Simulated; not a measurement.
## Cu3Au (Auricupride): which magnetic order is lowest

Does Cu3Au (Auricupride) prefer parallel or opposed moments?

Main program and level: unnamed code; PBE; plane-wave spin-polarised DFT, collinear, PAW, self-consistent single point; PAW set soft_1.

## (1) Set-up

The structure is cubic, space group Pm-3m (No. 221). The conventional cell has a = 3.740 Å, b = 3.740 Å, c = 3.740 Å, α = 90.00°, β = 90.00°, γ = 90.00°. Nearest to Cu lie 4 Au at 2.64 Å and 8 Cu at 2.64 Å. Nearest to Au lie 12 Cu at 2.64 Å. Farther neighbours are not listed.

## (2) Order 1, typed as ferro +++

The first start has every moment pointing the same way.

Input file input.yaml:

```yaml
crystal:
  lattice:
    - [3.74, 0.0, 0.0]
    - [0.0, 3.74, 0.0]
    - [0.0, 0.0, 3.74]
  atoms:
    - { symbol: Cu, position: [0.0, 0.5, 0.5], spin: 0.5 }
    - { symbol: Cu, position: [0.5, 0.0, 0.5], spin: 0.5 }
    - { symbol: Cu, position: [0.5, 0.5, 0.0], spin: 0.5 }
    - { symbol: Au, position: [0.0, 0.0, 0.0] }
magnetization:
  spin_polarized: true
kpoints:
  mp_grid: { grid: [8, 8, 8] }
hamiltonian:
  xc: pbe
  pseudopotentials: { kind: paw, paw: { folder: soft_1 } }
scf:
  occupations: { method: fermi_dirac, width: 0.05 }
  lower_state_search: "off"
checkpoint:
  write: ground.run
  compress: false
  write_wavefunctions: false
  write_every: 100000
```

The run is started by

```sh
> dft run input.yaml --threads 4 --pin off --max-ram 8192MiB --backend cpu --events-out ev --progress --plain --runs-dir out
```

Numbers of over 12 decimals in the logs are rounded to 6 here.

The program printed:

```text
Engine: dft, aarch64-unknown-linux-gnu
Pseudopotentials: kind: paw
Pseudopotential: Cu, paw, valence charge 19, recommended cutoff 420 eV (normal), soft_1/Cu.paw
Pseudopotential: Au, paw, valence charge 19, recommended cutoff 420 eV (normal), soft_1/Au.paw
Functional definition: PBE
  parameter kappa = 0.804
  parameter beta = 0.066725
  exchange = pbe_x(kappa = kappa, mu = beta*pi^2/3)
  correlation = pbe_c(beta = beta)
Crystal: 4 atoms, lattice volume = 52.314 Å³
Basis set: ecut = 420 eV, 1021 PW (Γ)
Bands: 47, of which v1, the nominal top of the filled ones, is band 38 counted from 1 (37 counted from 0)
Symmetry: 48 space group operations
Space group: Pm-3m (ITA 221), of the structure as read, at distance tolerance 3.7e-5 Å
Magnetic group: BNS 221.92 (UNI 1594), of the structure as read, at distance tolerance 3.7e-5 Å
k-points: 35 of 512
Non-local potential: Cu, projectors of the file, l = 0: 3, l = 1: 2, l = 2: 3, l = 3: 1
Non-local potential: Au, projectors of the file, l = 0: 3, l = 1: 2, l = 2: 2, l = 3: 1
PAW form: soft (Blöchl's): semilocal exchange-correlation on the pseudo side does not see the compensation charge
PAW one-centre angular grid: Cu, 590 points (default); XC on 64 Gauss nodes
PAW one-centre angular grid: Au, 590 points (default); XC on 64 Gauss nodes
Initial density: superposition of atomic densities (chi_scale 0.1, normalization cell, long waves kept (reshape's long-wave potential 0.00 eV rms))
Starting moments: Σ|m| = 1.5 μB on 3 of 4 sites
Initial wavefunctions: pseudopotential atomic-orbital guess
Functional: x = pbe(κ = 0.804, μ = 0.219515), c = pbe(β = 0.066725)
SCF iter   1: F=—  HF=-33030.586036 eV  |F-HF|=—  |Δ(HF+E_count)|=         —  Δρ=9.61e-2 (↑9.54e-2 ↓9.61e-2)  dr2=2.10e1  dr2_m=1.47e0  M=0.070 μB ∫|m|=0.203 μB  β_m=0.30  ethr=3.10e-3  ⟨swp⟩=5.1  Hψ=10510  notcnv=0  defer=25
preconditioner: auto → Kerker (q_TF=auto, 2.904 Å⁻¹)  [metal: Δε(μ)=0.017 eV  Ē_g=11.028 eV  σ=0.050 eV  W_gap=0.08  n_scr=18 (ndim 8)  ℏωp=34.1 eV  f_vac=0.000  D(μ)=0.91/eV (n_scr^D=6)]
spin=Collinear: Kerker preconditioning applied to the charge; magnetization (m = ρ↑ − ρ↓) channel mixes plain (no charge-response kernel on spin).
SCF iter   2: F=—  HF=-33027.868281 eV  |F-HF|=—  |Δ(HF+E_count)|=    2.72e0  Δρ=6.54e-2 (↑6.54e-2 ↓4.77e-2)  dr2=5.48e0  dr2_m=7.63e-1  M=0.058 μB ∫|m|=0.176 μB  β_m=0.30  ethr=3.10e-3  ⟨swp⟩=2.3  Hψ=6129  notcnv=0  defer=190
SCF iter   3: F=—  HF=-33026.896053 eV  |F-HF|=—  |Δ(HF+E_count)|=   9.72e-1  Δρ=3.62e-2 (↑3.62e-2 ↓2.52e-2)  dr2=4.30e-1  dr2_m=3.78e-1  M=0.107 μB ∫|m|=0.137 μB  β_m=0.30  ethr=3.10e-3  ⟨swp⟩=2.4  Hψ=5576  notcnv=0  defer=196
SCF iter   4: F=—  HF=-33026.895690 eV  |F-HF|=—  |Δ(HF+E_count)|=   3.62e-4  Δρ=2.94e-2 (↑2.94e-2 ↓1.61e-2)  dr2=1.92e-1  dr2_m=2.09e-1  M=0.082 μB ∫|m|=0.112 μB  β_m=0.30  ethr=5.66e-4  ⟨swp⟩=2.2  Hψ=4631  notcnv=0  defer=197
SCF iter   5: F=—  HF=-33026.851535 eV  |F-HF|=—  |Δ(HF+E_count)|=   4.42e-2  Δρ=1.87e-2 (↑1.45e-2 ↓1.87e-2)  dr2=4.98e-2  dr2_m=1.21e-1  M=0.053 μB ∫|m|=0.087 μB  β_m=0.30  ethr=2.53e-4  ⟨swp⟩=2.3  Hψ=6394  notcnv=0  defer=202
SCF iter   6: F=—  HF=-33026.874598 eV  |F-HF|=—  |Δ(HF+E_count)|=   2.31e-2  Δρ=1.40e-2 (↑1.02e-2 ↓1.40e-2)  dr2=7.22e-3  dr2_m=6.86e-2  M=0.042 μB ∫|m|=0.067 μB  β_m=0.30  ethr=6.56e-5  ⟨swp⟩=2.0  Hψ=5451  notcnv=0  defer=202
SCF iter   7: F=—  HF=-33026.896104 eV  |F-HF|=—  |Δ(HF+E_count)|=   2.15e-2  Δρ=1.21e-2 (↑6.37e-3 ↓1.21e-2)  dr2=2.27e-2  dr2_m=3.95e-2  M=0.030 μB ∫|m|=0.051 μB  β_m=0.30  ethr=9.50e-6  ⟨swp⟩=2.0  Hψ=6398  notcnv=0  defer=202
Mixer restart at iter 7: flushing history
spin-set hold released at iteration 7 (site moments contracting): the magnetisation degrees of freedom join the quasi-Newton model from the next iteration; the mixer history was flushed
SCF iter   8: F=—  HF=-33026.894360 eV  |F-HF|=—  |Δ(HF+E_count)|=   1.74e-3  Δρ=8.03e-3 (↑5.76e-3 ↓8.03e-3)  dr2=6.61e-3  dr2_m=2.24e-2  M=0.023 μB ∫|m|=0.040 μB  β_m=0.65  ethr=9.50e-6  ⟨swp⟩=1.3  Hψ=3515  notcnv=0  defer=202
SCF iter   9: F=—  HF=-33026.897541 eV  |F-HF|=—  |Δ(HF+E_count)|=   3.18e-3  Δρ=3.31e-3 (↑1.26e-3 ↓3.31e-3)  dr2=6.67e-3  dr2_m=5.30e-4  M=0.003 μB ∫|m|=0.009 μB  β_m=0.55  ethr=8.70e-6  ⟨swp⟩=2.0  Hψ=6092  notcnv=0  defer=202
SCF iter  10: F=—  HF=-33026.895079 eV  |F-HF|=—  |Δ(HF+E_count)|=   2.46e-3  Δρ=1.70e-3 (↑1.70e-3 ↓6.88e-4)  dr2=1.51e-3  dr2_m=1.37e-4  M=0.001 μB ∫|m|=0.006 μB  β_m=0.77  ethr=8.70e-6  ⟨swp⟩=2.1  Hψ=5454  notcnv=0  defer=202
SCF iter  11: F=—  HF=-33026.894997 eV  |F-HF|=—  |Δ(HF+E_count)|=   8.16e-5  Δρ=1.43e-4 (↑1.31e-4 ↓1.43e-4)  dr2=2.20e-5  dr2_m=4.20e-6  M=0.000 μB ∫|m|=0.001 μB  β_m=0.73  ethr=1.99e-6  ⟨swp⟩=2.1  Hψ=4188  notcnv=0  defer=202
SCF iter  12: F=—  HF=-33026.895006 eV  |F-HF|=—  |Δ(HF+E_count)|=   8.32e-6  Δρ=8.62e-5 (↑6.27e-5 ↓8.62e-5)  dr2=9.03e-6  dr2_m=1.32e-7  M=-0.000 μB ∫|m|=0.000 μB  β_m=0.87  ethr=2.89e-8  ⟨swp⟩=2.0  Hψ=4839  notcnv=0  defer=202
SCF iter  13: F=—  HF=-33026.895011 eV  |F-HF|=—  |Δ(HF+E_count)|=   4.90e-6  Δρ=2.76e-5 (↑2.48e-5 ↓2.76e-5)  dr2=2.43e-6  dr2_m=9.19e-9  M=-0.000 μB ∫|m|=0.000 μB  β_m=0.93  ethr=1.19e-8  ⟨swp⟩=2.0  Hψ=4256  notcnv=0  defer=202
SCF iter  14: F=—  HF=-33026.895010 eV  |F-HF|=—  |Δ(HF+E_count)|=   7.85e-7  Δρ=1.14e-5 (↑7.82e-6 ↓1.14e-5)  dr2=1.74e-7  dr2_m=2.53e-9  M=-0.000 μB ∫|m|=0.000 μB  β_m=0.97  ethr=3.20e-9  ⟨swp⟩=2.1  Hψ=4314  notcnv=0  defer=202
iter 15 did not close the SCF: its close was put off for a magnetic moment that had not settled (scf_convergence_deferred on its scf_iter line)
SCF iter  15: F=-33026.895010 eV  HF=-33026.895010 eV  |F-HF|=9.31e-10  |Δ(HF+E_count)|=   7.60e-9  Δρ=3.30e-6 (↑3.30e-6 ↓1.50e-6)  dr2=6.69e-9  dr2_m=6.14e-10  M=0.000 μB ∫|m|=0.000 μB  β_m=0.98  ethr=1.32e-10  ⟨swp⟩=2.0  Hψ=6238  notcnv=0
SCF iter  16: F=-33026.895010 eV  HF=-33026.895010 eV  |F-HF|=4.80e-10  |Δ(HF+E_count)|=   2.10e-9  Δρ=6.32e-7 (↑6.32e-7 ↓5.16e-7)  dr2=6.27e-10  dr2_m=3.57e-11  M=0.000 μB ∫|m|=0.000 μB  ethr=8.80e-12  ⟨swp⟩=1.0  Hψ=8109  notcnv=0
WARN: the starting moments were not kept: the SCF closed with an absolute magnetisation of 6.7e-6 μB, where they sum to 1.5 μB in size (3 sites). That is at most 0.1 of that sum. Measured as dr2_m measures the in/out step, that magnetisation stands 8.9e-12 eV from none, at or under the dr2_threshold of 1.0e-7 eV: it is no larger than a step whose dr2_m would equal this threshold. The system may hold no moment; this S [...]
SCF 1 converged in 16 iterations: F = -33026.895010 eV  dr2 = 6.27e-10
  greatest PAW one-centre occupation: 1.000 electrons in one spin orbital (limit 2), on the Au atom at site 3 (counted from 0), in its partial waves of l = 0
SCF converged after 16 iterations
Magnetization: 0.0000 μB (38.0000 up, 38.0000 down)
Absolute magnetization: 0.0000 μB (∫|ρ↑−ρ↓|, with the PAW one-centre terms)
Spin contamination: 0.0000 ħ² per cell (⟨S²⟩ above its minimum at these occupations)
Per-site moments (μB) at R_I (Å): [(-1.7406812408491767e-7, 1.090889), (-1.7406812345916623e-7, 1.090889), (-1.7406812426933498e-7, 1.090889), (-1.1922545495698967e-7, 1.090889)]
Free energy (F): -33026.895010 eV
Harris-Foulkes:  -33026.895010 eV  (|F-HF|=4.80e-10)
Internal energy: -33026.882080 eV  (E = F + TS)
E sigma→0 (E₀):  -33026.888545 eV
Entropy (-TS):   -0.012930 eV (-3.232 meV/atom)
Fermi energy:    17.984521 eV
--- Per-component energies (eV) ---
  E_band       = -1275.853639
  E_kinetic    = 1361.418967
  E_local      = -15373.858982  (includes V_loc(G=0)·N_el)
  E_nonlocal   = 2773.932470
  E_hartree    = 6559.068029
  E_xc         = -422.386972
  E_vxc        = -528.961692  (∫ρ·V_xc dr)
  E_paw        = -15179.947124  (= ΣΔE_a)
  E_vpaw       = -2626.523220  (= ΣTr[D̂ρ^β])
  E_aug_tail   = 0.003952  (compensation charges beyond the density's cutoff)
  E_ewald      = -12745.112420
  E_smearing   = -0.012930  (= −TS)
  E_closure    = -0.000000  (closes the sum)
  Σ components = -33026.895010   (vs F -33026.895010, Δ=0.00e0)
```

It took 6.5 s on 4 threads of Arm Neoverse N1, shared host; peak memory 0.41 GiB.

The site moment vanishes on all atoms.

The run ends non-magnetic by the rule used here (no moment over 0.15 μB; the largest is 0.000).

## (3) Run 2 (antiferro q=(1/2,1/2,1/2) +−+−+−)

Wavevectors q are in fractions of the reciprocal vectors of the first cell as typed.

Now an order with opposed moments, at the same cutoff and smearing.

This order needs a doubled cell of 8 atoms.

input.yaml, the sections that differ from step 2:

```yaml
crystal:
  lattice:
    - [7.48, 0.0, 0.0]
    - [3.74, 3.74, 0.0]
    - [3.74, 0.0, 3.74]
  atoms:
    - { symbol: Cu, position: [0.5, 0.5, 0.5], spin: 0.5 }
    - { symbol: Cu, position: [0.0, 0.5, 0.5], spin: -0.5 }
    - { symbol: Cu, position: [0.0, 0.0, 0.5], spin: 0.5 }
    - { symbol: Cu, position: [0.5, 0.0, 0.5], spin: -0.5 }
    - { symbol: Cu, position: [0.0, 0.5, 0.0], spin: 0.5 }
    - { symbol: Cu, position: [0.5, 0.5, 0.0], spin: -0.5 }
    - { symbol: Au, position: [0.0, 0.0, 0.0] }
    - { symbol: Au, position: [0.5, 0.0, 0.0] }
kpoints:
  mp_grid: { grid: [4, 8, 8] }
# magnetization, hamiltonian, scf, checkpoint: as in step 2
```

The program printed:

```text
[...]
Crystal: 8 atoms, lattice volume = 104.627 Å³
Basis set: ecut = 420 eV, 2085 PW (Γ)
Bands: 93, of which v1, the nominal top of the filled ones, is band 76 counted from 1 (75 counted from 0)
Symmetry: 12 space group operations
[...]
k-points: 35 of 256
[...]
Starting moments: Σ|m| = 3 μB on 6 of 8 sites
Starting magnetic order: antiferromagnet; a translation exchanges its spin sublattices: spin-degenerate at every k-point
[...]
SCF iter   1: F=—  HF=-66061.185640 eV  |F-HF|=—  |Δ(HF+E_count)|=         —  Δρ=9.48e-2 (↑9.48e-2 ↓9.48e-2)  dr2=4.19e1  dr2_m=2.77e0  M=0.000 μB ∫|m|=0.405 μB  β_m=0.30  ethr=3.10e-3  ⟨swp⟩=4.2  Hψ=9760  notcnv=0  defer=80
[...]
SCF iter  16: F=-66053.790029 eV  HF=-66053.790029 eV  |F-HF|=1.08e-9  |Δ(HF+E_count)|=   3.51e-9  Δρ=6.38e-7 (↑6.38e-7 ↓6.38e-7)  dr2=1.37e-9  dr2_m=1.16e-10  M=0.000 μB ∫|m|=0.000 μB  ethr=1.12e-11  ⟨swp⟩=1.0  Hψ=7809  notcnv=0
[...]
SCF 1 converged in 16 iterations: F = -66053.790029 eV  dr2 = 1.37e-9
[...]
SCF converged after 16 iterations
Magnetization: 0.0000 μB (76.0000 up, 76.0000 down)
Absolute magnetization: 0.0000 μB (∫|ρ↑−ρ↓|, with the PAW one-centre terms)
[...]
Per-site moments (μB) at R_I (Å): [(-3.783769983646151e-7, 1.090889), (3.783769983646151e-7, 1.090889), (-3.783769975098043e-7, 1.090889), (3.783769975098043e-7, 1.090889), (-3.7837699738747384e-7, 1.090889), (3.7837699738747384e-7, 1.090889), (-3.0547342869625955e-10, 1.090889), (3.0547342869625955e-10, 1.090889)]
Free energy (F): -66053.790029 eV
[...]
Internal energy: -66053.764170 eV  (E = F + TS)
E sigma→0 (E₀):  -66053.777099 eV
Entropy (-TS):   -0.025859 eV (-3.232 meV/atom)
Fermi energy:    17.984520 eV
[...]
```

Wall time 15 s (4 threads); peak memory 0.77 GiB.

The site moment vanishes on all atoms.

The run ends non-magnetic by the rule used here (no moment over 0.15 μB; the largest is 0.000).

## (4) Run 3 (antiferro q=(0,0,1/2) +−+−+−)

A self-consistent run from these starting moments shows which magnetic state they lead to.

The cell is doubled to 8 atoms to hold this order.

This run holds the same structure in another cell (a 7.480 → 3.740 Å, b 5.289 → 3.740 Å, c 5.289 → 7.480 Å, α 60.0 → 90.0°, β 45.0 → 90.0°, γ 45.0 → 90.0°).

input.yaml, the sections that differ from step 3:

```yaml
crystal:
  lattice:
    - [3.74, 0.0, 0.0]
    - [0.0, 3.74, 0.0]
    - [0.0, 0.0, 7.48]
  atoms:
    - { symbol: Cu, position: [0.0, 0.5, 0.25], spin: 0.5 }
    - { symbol: Cu, position: [0.0, 0.5, 0.75], spin: -0.5 }
    - { symbol: Cu, position: [0.5, 0.0, 0.25], spin: 0.5 }
    - { symbol: Cu, position: [0.5, 0.0, 0.75], spin: -0.5 }
    - { symbol: Cu, position: [0.5, 0.5, 0.0], spin: 0.5 }
    - { symbol: Cu, position: [0.5, 0.5, 0.5], spin: -0.5 }
    - { symbol: Au, position: [0.0, 0.0, 0.0] }
    - { symbol: Au, position: [0.0, 0.0, 0.5] }
kpoints:
  mp_grid: { grid: [8, 8, 4] }
# magnetization, hamiltonian, scf, checkpoint: as in step 3
```

The program printed:

```text
[...]
Crystal: 8 atoms, lattice volume = 104.627 Å³
Basis set: ecut = 420 eV, 2041 PW (Γ)
Bands: 93, of which v1, the nominal top of the filled ones, is band 76 counted from 1 (75 counted from 0)
Symmetry: 8 space group operations
[...]
k-points: 45 of 256 (time reversal used)
[...]
Starting moments: Σ|m| = 3 μB on 6 of 8 sites
[...]
Free energy (F): -66053.790020 eV
[...]
Internal energy: -66053.764161 eV  (E = F + TS)
E sigma→0 (E₀):  -66053.777090 eV
Entropy (-TS):   -0.025859 eV (-3.232 meV/atom)
Fermi energy:    17.984519 eV
[...]
[key lines of the parts left out:]
SCF converged after 17 iterations
Magnetization: 0.0000 μB (76.0000 up, 76.0000 down)
```

Elapsed: 34 s, on 4 threads; peak memory 0.78 GiB; 2.2 min of CPU time.

The site moment vanishes on all atoms.

The run ends non-magnetic by the rule used here (no moment over 0.15 μB; the largest is 0.000).

## (5) Order 4, typed as antiferro q=(0,0,1/2) +−−++−

A self-consistent run from these starting moments shows which magnetic state they lead to.

This order needs a doubled cell of 8 atoms.

Edit input.yaml of step 4 so:

```diff
@@ -8,4 +8,4 @@
     - { symbol: Cu, position: [0.0, 0.5, 0.75], spin: -0.5 }
-    - { symbol: Cu, position: [0.5, 0.0, 0.25], spin: 0.5 }
-    - { symbol: Cu, position: [0.5, 0.0, 0.75], spin: -0.5 }
+    - { symbol: Cu, position: [0.5, 0.0, 0.25], spin: -0.5 }
+    - { symbol: Cu, position: [0.5, 0.0, 0.75], spin: 0.5 }
     - { symbol: Cu, position: [0.5, 0.5, 0.0], spin: 0.5 }
```

The program printed:

```text
[...]
Crystal: 8 atoms, lattice volume = 104.627 Å³
Basis set: ecut = 420 eV, 2041 PW (Γ)
Bands: 93, of which v1, the nominal top of the filled ones, is band 76 counted from 1 (75 counted from 0)
Symmetry: 8 space group operations
[...]
k-points: 45 of 256 (time reversal used)
[...]
Starting moments: Σ|m| = 3 μB on 6 of 8 sites
[...]
Free energy (F): -66053.790020 eV
[...]
Internal energy: -66053.764161 eV  (E = F + TS)
E sigma→0 (E₀):  -66053.777090 eV
Entropy (-TS):   -0.025859 eV (-3.232 meV/atom)
Fermi energy:    17.984519 eV
[...]
[key lines of the parts left out:]
SCF converged after 17 iterations
Magnetization: 0.0000 μB (76.0000 up, 76.0000 down)
```

The job ended after 34 s (4 threads; peak memory 0.77 GiB; 2.2 min of CPU time).

The run ends non-magnetic by the rule used here (no moment over 0.15 μB; the largest is 0.000).

## (6) What came out

```json
{
 "lowest state found": "non-magnetic",
 "starts that kept a moment": "0 of 4"
}
```

What this shows: None of the 4 starts keeps a moment, so these runs find no magnetism at this level; orders in larger cells may still exist. The runs' energies spread over 0.0012 meV an atom.

To bear in mind: Only free energies at a smearing of 0.05 eV are compared; with states at the Fermi level the differences shift at zero width. Only 1 distinct end states were reached, which is no proof of the ground state: further patterns and wavevectors are not in the ranking. The cell is a database entry; whether it is the phase that this substance takes at low temperature was not checked, so the results belong to this structure alone. The program's own search for lower states was off in the run that this rests on.

[Logs and program files are shortened in this print: banners, set-up blocks, solver, clock and traceback lines can be left out without a mark of their own.]

[Logs are printed without paths, hosts, clocks, repeated set-up lines and the standing remarks that a program may print on its own settings, such as how far it seeks lower states.]

[Hosts, paths, dates, database ids (printed as entryN), source tags and the programs' standing remarks are cut or masked in the printed files.]

[Where a cell is said to come from a database of computed structures, the database is the Materials Project.]
